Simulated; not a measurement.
# Bands by layer and vacuum level of monolayer T-HfS2

How far below the vacuum do the levels of monolayer T-HfS2 lie, and where along the normal do they sit? Spin–orbit coupling is left out of the bands unless a step names it.

Program: an electronic-structure code. Level of theory: DFT, PBEsol, plane-wave PAW, default files, scalar-relativistic. Results are calculated unless marked as measured.

This is a report of a sequence of runs, with most program output left out.

### 1. Set-up

The cell holds 3 atoms: 2 S and 1 Hf. Its edges and angles: a = 3.640 Å, b = 3.640 Å, c = 17.859 Å, α = 90.0°, β = 90.0°, γ = 120.0°. It derives from HfS2. How the cell was made: sheets cut from a layered crystal; 1 sheet; fields of 0 to 0.4 V/Å follow. Regions: L1, 1 atom (1 S); L2, 1 atom (1 Hf); L3, 1 atom (1 S). Vacuum lies along c.

### 2. Relaxing the atoms

Levels and vacuum steps follow bond lengths, so the atoms are relaxed first. A dispersion term is on.

Input file input.yaml:

```yaml
crystal:
  lattice:
    - [3.63966418, 0.0, 0.0]
    - [-1.81983209, 3.152041641, 0.0]
    - [0.0, 0.0, 17.8588062143]
  atoms:
    - { symbol: S, position: [0.333333333, 0.666666667, 0.580039119] }
    - { symbol: Hf, position: [0.0, 0.0, 0.5] }
    - { symbol: S, position: [0.666666667, 0.333333333, 0.419960881] }
kpoints:
  mp_grid: { grid: [6, 6, 1] }
scf:
  occupations: { method: fermi_dirac, width: 0.02 }
  n_extra_bands: 8
hamiltonian:
  xc: pbesol
  pseudopotentials: { kind: paw }
  dispersion: d3bj
output:
  forces: true
  write_potential: true
  volumetric_format: []
relax:
  f_tol: 0.03
  max_steps: 45
```

On the command line:

```console
$ dft run input.yaml --threads 4 --pin off --max-ram 11264MiB --backend cpu --events-out ev --progress --plain --runs-dir out
```

It took 3.4 s on 4 threads of Arm Neoverse V1, shared host; peak memory 0.48 GiB.

Relaxation path:

```
step  energy less that of the first step (eV)  largest force component (eV/Å)
   1                                   0.0000                          0.0829
   2                                   0.0001                          0.0891
   3                                   0.0000                          0.0829
   4                                   0.0001                          0.0892
   5                                  -0.0006                          0.0008
```

Relaxation steps 2, 4 were tried and not accepted.

Forces are held to the 12 operations that the run works with; a distortion that breaks them can't arise in this run.

Final coordinates:

```cif
data_structure
_symmetry_space_group_name_H-M 'P 1'
_symmetry_Int_Tables_number 1
_cell_length_a 3.6397
_cell_length_b 3.6397
_cell_length_c 17.8588
_cell_angle_alpha 90.000
_cell_angle_beta 90.000
_cell_angle_gamma 120.000
_cell_volume 204.88
loop_
_atom_site_label
_atom_site_type_symbol
_atom_site_fract_x
_atom_site_fract_y
_atom_site_fract_z
_atom_site_occupancy
S1 S 0.33333 0.66667 0.57964 1
Hf2 Hf 0.00000 0.00000 0.50000 1
S3 S 0.66667 0.33333 0.42036 1
```

A gap read on the k-mesh alone can miss the band edges.

This step gave:

```yaml
free_energy: -17373.0716 eV
fermi_energy: -0.7845 eV
symmetry_operations: 12
gap_on_the_k_mesh: 1.255 eV
ionisation_potential_upper_face: 6.386 eV
upper_vacuum_level_less_the_lowest_empty_level_kohn_sham_affinity: 5.131 eV
ionisation_potential_lower_face: 6.386 eV
```

### 3. Bands by layer

The main run: bands along the zone's path, the projected DOS and the planar potential.

Input file input.yaml:

```yaml
crystal:
  lattice:
    - [3.6396641799, 0.0, 0.0]
    - [-1.81983209, 3.1520416411, 0.0]
    - [0.0, 0.0, 17.8588062143]
  atoms:
    - { symbol: S, position: [0.3333333333, 0.6666666667, 0.579640392] }
    - { symbol: Hf, position: [0.0, 0.0, 0.5] }
    - { symbol: S, position: [0.6666666667, 0.3333333333, 0.420359608] }
kpoints:
  mp_grid: { grid: [12, 12, 1] }
scf:
  occupations: { method: fermi_dirac, width: 0.02 }
  n_extra_bands: 8
hamiltonian:
  xc: pbesol
  pseudopotentials: { kind: paw }
output:
  forces: true
  write_potential: true
  volumetric_format: []
  dos:
    projected: true
    de: 0.05
    e_range: [-30, 12]
    method: { smearing: { sigma: 0.12, scheme: gaussian } }
  eigenstates:
    kpoints:
      - [0.33333333, 0.33333333, 0.0]
      - [0.31666667, 0.31666667, 0.0]
      - [0.3, 0.3, 0.0]
      - [0.28333333, 0.28333333, 0.0]
      - [0.26666667, 0.26666667, 0.0]
      - [0.25, 0.25, 0.0]
      # [... 40 more points ...]
      - [0.36666667, 0.26666667, 0.0]
      - [0.35, 0.3, 0.0]
    e_range: [-8.0, 6.0]
    unfold:
      supercell_matrix: [[1, 0, 0], [0, 1, 0], [0, 0, 1]]
      layers:
        axis: 3
        edges: [0.196381, 0.44027, 0.466403, 0.533597, 0.55973, 0.803619]
```

Run time: 5.5 s. Hardware: 4 threads; peak memory 0.54 GiB.

Numbers from this step:

```
free energy                                                         : -17372.5301 eV
Fermi energy                                                        : -0.7879 eV
gap on the k-mesh                                                   : 1.262 eV
zero of energy                                                      : valence-band maximum
share of occupied states in no projected shell                      : 0.0049 of the occupied states in the window
ionisation potential, upper face                                    : 6.39 eV
upper vacuum level less the lowest empty level (Kohn–Sham affinity) : 5.128 eV
ionisation potential, lower face                                    : 6.39 eV
```

A(k,E), total over k along the path and E. Zero: valence-band maximum.

Ten even steps from '0' (0.01 eV⁻¹) to '9' (3.96 eV⁻¹), each cell a mean:
```
001333465442323333310000000000
000011100000000011000001000000
233333331000000001346666666432
543200003310001235431000001345
333444321133333331000000000023
011123456765456310000000002310
000000000012321233321100131000
000000000000000000012233200000
000000000000000000000000000000
000000011126763110000000000000
000013334784347765431000000000
012320133311111312346766643210
984223323100000031000111144689
124675432111111126656666777421
013323433466666522232234321320
764446775210001246533211123367
343331001333333321232000000233
000000000000000000001332233200
000000000000000000000001100000
000000000000000000000000000000
000000000000000000000000000000
000000000000000000000000000000
```
Columns: k along the path (Å⁻¹) from 0 to 2.72; rows upwards: E (eV) from -7.08 to 5.34.

A(k,E), top over k along the path and E. Zero: valence-band maximum.

Values in eV⁻¹, 12 rows by 16 columns, each cell a mean:
```
0.03 0.11 0.19 0.27 0.35 0.26 0.24 0.24 0.25 0.21 0.07 0.02 0.02 0.02 0.03 0.03
0.21 0.10 0.07 0.12 0.16 0.06 0.03 0.03 0.12 0.21 0.20 0.11 0.07 0.09 0.15 0.21
0.12 0.24 0.29 0.27 0.24 0.26 0.24 0.26 0.23 0.09 0.02 0.01 0.01 0.01 0.09 0.12
0.01 0.02 0.03 0.06 0.09 0.17 0.18 0.18 0.15 0.16 0.16 0.15 0.14 0.18 0.09 0.01
0.01 0.01 0.01 0.02 0.02 0.04 0.09 0.06 0.03 0.03 0.03 0.06 0.07 0.02 0.01 0.01
0.02 0.03 0.17 0.30 0.40 0.72 0.76 0.79 0.57 0.42 0.25 0.07 0.06 0.04 0.02 0.02
0.58 0.41 0.29 0.31 0.41 0.17 0.11 0.10 0.29 0.23 0.38 0.55 0.56 0.57 0.47 0.58
0.31 0.63 0.66 0.50 0.30 0.28 0.34 0.32 0.26 0.48 0.50 0.51 0.55 0.55 0.61 0.31
0.69 0.44 0.46 0.47 0.42 0.28 0.13 0.19 0.38 0.44 0.38 0.28 0.26 0.27 0.32 0.66
0.10 0.17 0.07 0.03 0.03 0.09 0.16 0.13 0.05 0.03 0.13 0.24 0.23 0.24 0.25 0.11
0.01 0.01 0.01 0.01 0.01 0.01 0.01 0.01 0.01 0.01 0.01 0.02 0.03 0.02 0.01 0.01
0.00 0.00 0.00 0.00 0.00 0.00 0.00 0.00 0.00 0.00 0.00 0.01 0.01 0.01 0.01 0.00
```
Columns: k along the path (Å⁻¹) from 0 to 2.72; rows upwards: E (eV) from -7.08 to 5.34.

A(k,E), middle over k along the path and E. Zero: valence-band maximum.

Ten even steps from '_' (0.00 eV⁻¹) to '@' (1.97 eV⁻¹), each cell a mean:
```
____..::::::::====::::..____::::::::::______________________
________......__________________..________........__________
--==++++==----::__________________..::==##@@@@@@@@@@%%**==--
++==--::________::::__________..::====--..________....--==++
--------==--::................::--::____________________::--
__......::----==++****++==++++--____________________..::..__
____________________..::--::....::::::....______..::..______
______________________________________............__________
____________________________________________________________
____________________________________________________________
________________....::..................____________________
______..____________________________......::::::::....______
----::____....____________________________________....::----
__....::::::......______________..::::::------------::....__
____..............--==========--..................____..____
::::..::::--====--..__________..--==--....__________....::::
..........______..::::::::::::::..__......______________....
__________________________________________............______
____________________________________________________________
____________________________________________________________
____________________________________________________________
____________________________________________________________
```
Columns: k along the path (Å⁻¹) from 0 to 2.72; rows upwards: E (eV) from -7.08 to 5.34.

Peaks of A(k,E) at the labelled points: for each region the eleven nearest the zero at most, each over 6 % of that point's highest, and the highest may be left out; weight and spread sum the levels within three half widths or 0.3 eV, so near peaks share levels. Peaks of the spectral function, the first 40 of 55 rows:

| point | weight on | E (eV) | A (1/eV) | weight near the peak | rms spread of levels (eV) |
| --- | --- | --- | --- | --- | --- |
| K | total | -3.8 | 3.827 | 1 | 0 |
| K | total | -3.5 | 6.703 | 2 | 0 |
| K | total | -1.82 | 8.749 | 3 | 0.032 |
| K | total | 2.68 | 3.236 | 1 | 0 |
| K | total | 3.62 | 6.37 | 2 | 0 |
| K | top | -3.8 | 1.178 | 0.314 | 0 |
| K | top | -3.5 | 1.871 | 0.555 | 0 |
| K | top | -1.82 | 2.728 | 0.949 | 0.033 |
| K | top | 2.68 | 0.358 | 0.11 | 0 |
| K | top | 3.62 | 0.849 | 0.266 | 0 |
| K | middle | -3.8 | 0.54 | 0.13 | 0 |
| K | middle | -3.5 | 1.287 | 0.39 | 0 |
| K | middle | -1.84 | 1.849 | 0.596 | 0.02 |
| K | middle | 2.68 | 1.686 | 0.522 | 0 |
| K | middle | 3.62 | 3.44 | 1.082 | 0 |
| Γ | total | -4.08 | 3.227 | 1 | 0 |
| Γ | total | -2.74 | 6.395 | 2 | 0 |
| Γ | total | -0.84 | 3.306 | 1 | 0 |
| Γ | total | 0 | 6.433 | 2 | 0 |
| Γ | total | 1.98 | 6.443 | 2 | 0 |
| Γ | total | 2.82 | 3.294 | 1 | 0 |
| Γ | top | -4.08 | 0.836 | 0.26 | 0 |
| Γ | top | -2.74 | 1.323 | 0.413 | 0 |
| Γ | top | -0.84 | 0.961 | 0.289 | 0 |
| Γ | top | 0 | 2.386 | 0.745 | 0 |
| Γ | top | 1.98 | 0.635 | 0.192 | 0 |
| Γ | top | 2.82 | 0.82 | 0.253 | 0 |
| Γ | middle | -4.08 | 1.163 | 0.361 | 0 |
| Γ | middle | -2.74 | 2.092 | 0.655 | 0 |
| Γ | middle | -0.84 | 0.561 | 0.171 | 0 |
| Γ | middle | 0 | 0.369 | 0.11 | 0 |
| Γ | middle | 1.98 | 3.252 | 1.018 | 0 |
| Γ | middle | 2.82 | 0.695 | 0.203 | 0 |
| M | total | -4.82 | 3.192 | 1 | 0 |
| M | total | -3.04 | 3.359 | 1 | 0 |
| M | total | -2.46 | 4.082 | 2 | 0.092 |
| M | total | -2.3 | 4.058 | 2 | 0.092 |
| M | total | -1.24 | 4.164 | 2 | 0.082 |
| M | total | -1.1 | 4.136 | 2 | 0.082 |
| M | total | 1.26 | 3.211 | 1 | 0 |

The DOS has structure finer than the step of the table below, so its rows give means over 1 eV, whole bins alone (the curve runs from -14.7 to 5.85 eV). Peaks (eV: height): total -11.8: 49.2, -2.5: 6.20; Hf 4f -11.8: 47.2; S 3p -3.4: 3.69, -2.5: 4.12, -1.2: 3.40, -0.6: 2.62; S 3s -12.0: 2.67, -11.3: 4.81; Hf 5d -2.5: 1.87, 2.2: 1.89, 4.0: 4.38, 5.6: 1.68.

* holds the states left over by the projection beside any projected weight of its own. DOS against E, zero at the valence-band maximum; means over each step; values in states/eV/cell:

```csv
E (eV),total,Hf 4f,S 3p,S 3s,Hf 5d,Hf 6s,Hf 6p*
-14,0,0,0,0,0,0,0
-13,0.267,0.00485,0.00523,0.163,0.00166,0.0905,9.1e-4
-12,15.2,13.3,0.0373,1.42,0.221,0.180,0.0154
-11,2.52,0.645,0.0144,1.59,0.222,0.0293,0.0212
-10,0,0,0,0,0,0,0
-9,0,0,0,0,0,0,0
-8,0,0,0,0,0,0,0
-7,0,0,0,0,0,0,0
-6,0,0,0,0,0,0,0
-5,0.325,7.0e-5,0.191,0.00598,0.0782,0.0459,0.00412
-4,1.79,9.8e-4,1.12,0.0919,0.394,0.158,0.0240
-3,3.26,0.00121,2.28,0.0471,0.820,0.0540,0.0613
-2,3.37,0.00235,2.46,0.0845,0.743,0.0242,0.0588
-1,2.71,0.00473,2.41,0.0317,0.204,0.0104,0.0512
0,0.547,0.00126,0.519,0.00166,0.0169,6.8e-4,0.00698
1,0.260,0,0.0536,0.00673,0.180,0.00927,0.0101
2,1.71,4.3e-4,0.314,0.0192,1.27,0.0321,0.0714
3,1.52,6.0e-4,0.356,0.00338,1.08,0.0102,0.0747
4,2.51,4.4e-4,0.306,0.00580,2.02,0.0979,0.0756
5,1.38,1.0e-4,0.343,0.0759,0.670,0.0175,0.270
```

This run's widths, added to any smearing of the DOS itself: Gaussian 0.2 eV, Lorentzian 0.2 eV. Intensity against binding energy, zero at the valence-band maximum; values in % of the maximum within 13 eV:

```csv
binding energy (eV),21.2 eV,100 eV,150 eV,1486.7 eV,5414.7 eV
-1.0,0.889,0.0936,0.0479,0.0232,0.0454
-0.5,1.59,0.166,0.0813,0.0328,0.0673
0.0,5.99,0.650,0.302,0.0866,0.177
0.5,29.6,3.25,1.49,0.372,0.778
1.0,40.8,4.12,1.86,0.524,1.29
1.5,38.8,3.66,1.64,0.518,1.42
2.0,59.1,4.67,2.03,0.818,2.67
2.5,96.1,6.07,2.53,1.29,4.60
3.0,46.8,3.36,1.44,0.634,2.14
3.5,59.8,4.34,1.86,0.854,3.03
4.0,31.6,2.36,1.03,0.507,1.93
4.5,19.3,1.38,0.602,0.316,1.19
5.0,5.10,0.391,0.188,0.115,0.340
5.5,1.40,0.152,0.0922,0.0689,0.130
6.0,0.820,0.120,0.0838,0.0695,0.107
6.5,0.563,0.114,0.0877,0.0775,0.107
7.0,0.417,0.120,0.0987,0.0910,0.117
7.5,0.325,0.135,0.117,0.111,0.136
8.0,0.261,0.163,0.146,0.140,0.168
8.5,0.215,0.207,0.190,0.185,0.218
9.0,0.180,0.282,0.262,0.258,0.301
9.5,0.153,0.416,0.390,0.386,0.451
10.0,0.132,0.694,0.651,0.646,0.767
10.5,-,1.46,1.35,1.34,1.68
11.0,-,7.23,5.95,5.84,9.74
11.5,-,37.2,35.7,35.7,40.4
12.0,-,57.6,56.9,56.8,58.9
12.5,-,5.39,4.90,4.84,6.56
13.0,-,1.60,1.46,1.45,1.93
13.5,-,0.710,0.680,0.677,0.770
14.0,-,0.419,0.402,0.400,0.448
14.5,-,0.278,0.266,0.265,0.296
```

Maxima picked by a test of local sharpness, so broad peaks and shoulders can be missing; peaks within 0.45 eV of a curve's cut are left out. Valence peaks, by row:

```
photon energy (eV)  binding energy (eV)  height (% of the maximum within 13 eV)  main shell  its share (%)
              21.2                3.325                                   70.25        S 3p          52.01
              21.2                2.425                                     100       Hf 5d          55.87
              21.2                1.225                                   47.77        S 3p          76.07
              21.2               0.6254                                   31.79        S 3p          82.39
               100                11.78                                     100       Hf 4f          96.76
               100                3.325                                   5.223        S 3p          87.06
               100                2.375                                   6.459        S 3p          85.21
               100                1.225                                   4.803        S 3p          94.16
               150                11.78                                     100       Hf 4f          98.57
              1487                11.78                                     100       Hf 4f          98.64
              5415                11.78                                     100       Hf 4f          92.97
              5415                2.425                                   4.752       Hf 5d          77.99
```

From the valence-band maximum. The planar mean, electrostatic potential by z:

```csv
z (Å),"planar mean, electrostatic potential (eV)"
0.0,6.39
0.5,6.39
1.0,6.39
1.5,6.39
2.0,6.39
2.5,6.39
3.0,6.39
3.5,6.39
4.0,6.39
4.5,6.39
5.0,6.38
5.5,6.32
6.0,6.05
6.5,4.69
7.0,-0.886
7.5,-4.86
8.0,-6.04
8.5,-8.18
9.0,-9.62
9.5,-7.18
10.0,-5.92
10.5,-4.18
11.0,1.15
11.5,5.31
12.0,6.17
12.5,6.35
13.0,6.38
13.5,6.39
14.0,6.39
14.5,6.39
15.0,6.39
15.5,6.39
16.0,6.39
16.5,6.39
17.0,6.39
17.5,6.39
```

Shapes are the site's partial DOS without matrix elements, which overweights lines from ligand s bands. Table of intensity by emission energy less the core level's binding energy, zero at the valence-band maximum; read off at these points; values in % of the unpolarised maximum:

| emission energy less the core level's binding energy (eV) | S K-beta | S K-beta, E along x | S K-beta, E along y | S K-beta, E along z | S L2,3 | Hf L-beta5 |
| --- | --- | --- | --- | --- | --- | --- |
| -14.50 | 0.277 | 0.269 | 0.269 | 0.294 | 0.141 | 13.3 |
| -14.00 | 0.321 | 0.304 | 0.304 | 0.355 | 0.221 | 15.7 |
| -13.50 | 0.402 | 0.358 | 0.358 | 0.489 | 0.503 | 18.6 |
| -13.00 | 0.621 | 0.479 | 0.479 | 0.906 | 5.45 | 21.9 |
| -12.50 | 1.06 | 0.775 | 0.775 | 1.64 | 22.2 | 25.2 |
| -12.00 | 1.57 | 1.27 | 1.27 | 2.17 | 60.4 | 27.9 |
| -11.50 | 1.54 | 1.37 | 1.37 | 1.87 | 87.5 | 29.4 |
| -11.00 | 1.09 | 0.978 | 0.978 | 1.32 | 58.6 | 29.4 |
| -10.50 | 0.756 | 0.724 | 0.724 | 0.821 | 3.02 | 28.3 |
| -10.00 | 0.716 | 0.715 | 0.715 | 0.720 | 0.539 | 26.9 |
| -9.50 | 0.777 | 0.788 | 0.788 | 0.754 | 0.274 | 25.8 |
| -9.00 | 0.884 | 0.905 | 0.905 | 0.840 | 0.171 | 25.4 |
| -8.50 | 1.03 | 1.07 | 1.07 | 0.968 | 0.118 | 25.9 |
| -8.00 | 1.24 | 1.29 | 1.29 | 1.14 | 0.0873 | 27.4 |
| -7.50 | 1.53 | 1.60 | 1.60 | 1.39 | 0.0684 | 29.9 |
| -7.00 | 1.95 | 2.05 | 2.05 | 1.73 | 0.0563 | 33.8 |
| -6.50 | 2.60 | 2.77 | 2.77 | 2.25 | 0.0491 | 39.0 |
| -6.00 | 3.73 | 4.06 | 4.06 | 3.09 | 0.0462 | 45.9 |
| -5.50 | 6.26 | 7.04 | 7.04 | 4.70 | 0.0524 | 54.4 |
| -5.00 | 13.9 | 16.5 | 16.5 | 8.73 | 0.221 | 64.5 |
| -4.50 | 29.4 | 34.4 | 34.4 | 19.4 | 1.15 | 75.4 |
| -4.00 | 48.5 | 50.8 | 50.8 | 44.0 | 3.51 | 85.9 |
| -3.50 | 73.7 | 77.7 | 77.7 | 65.9 | 4.12 | 94.5 |
| -3.00 | 81.6 | 90.2 | 90.2 | 64.6 | 1.38 | 99.3 |
| -2.50 | 96.9 | 99.4 | 99.4 | 91.9 | 2.32 | 99.3 |
| -2.35 | 99.9 | 99.1 | 99.1 | 101 | 3.06 | 98.3 |
| -2.15 | 97.0 | 93.3 | 93.3 | 105 | 3.71 | 96.3 |
| -2.00 | 91.5 | 87.5 | 87.5 | 99.6 | 3.67 | 94.3 |
| -1.50 | 83.0 | 81.7 | 81.7 | 85.4 | 1.84 | 85.3 |
| -1.00 | 81.2 | 74.3 | 74.3 | 94.9 | 1.22 | 74.3 |
| -0.50 | 59.3 | 47.7 | 47.7 | 82.5 | 0.450 | 62.9 |
| 0.00 | 26.9 | 22.4 | 22.4 | 35.9 | 0.0586 | 52.4 |
| 0.50 | 10.4 | 9.22 | 9.22 | 12.7 | 0.0199 | 43.3 |
| 1.00 | 5.49 | 4.95 | 4.95 | 6.55 | 0.0147 | 35.8 |

The spectra weight each projected shell by its atomic cross section (Dirac–Hartree–Slater) and angular factor, for unpolarised light with the analyser at 90° from the beam. Broadening, on top of any smearing of the DOS itself: a Gaussian of 0.2 eV and a Lorentzian of 0.2 eV plus 0 times the binding energy (full widths), Fermi edge at 20 K. Each atom is damped by exp[−depth/(λ cos θ)], θ = 30° from the normal, λ from the universal curve. Curves are cut 10 eV under the photon energy, above any shell that the free atom's threshold puts out of reach, or at the lower edge of the window: 10.2 eV at 21.2 eV, 14.7 eV at 100 eV, 14.7 eV at 150 eV, 14.7 eV at 1486.7 eV and 14.7 eV at 5414.7 eV. A star in tables and legends marks shells that hold the states left over by the projection (0.5 % of the filled ones), a stand-in for orbitals that the files don't project on. Dipole terms alone, which is rough above 3 keV; no background, satellites or final-state effects.

How the area divides among the shells (%):

```csv
shell,21.2 eV,100 eV,150 eV,1486.7 eV,5414.7 eV
S 3s,0.0,7.4,4.0,3.6,15.2
S 3p,56.1,19.3,10.4,2.1,2.5
Hf 5d,43.7,2.1,0.3,2.6,9.9
Hf 4f,0.0,71.1,85.2,91.6,71.0
```

(Continued in part 2 of 2.)

[Logs are printed without paths, hosts, clocks, repeated set-up lines and the standing remarks that a program may print on its own settings, such as how far it seeks lower states.]

[Hosts, paths, dates, database ids (printed as entryN), source tags and the programs' standing remarks are cut or masked in the printed files.]

[Maps of the electrostatic potential energy from the program leave out the sawtooth potential of an applied field or a dipole correction, so their vacuum need not be flat; work functions include it.]
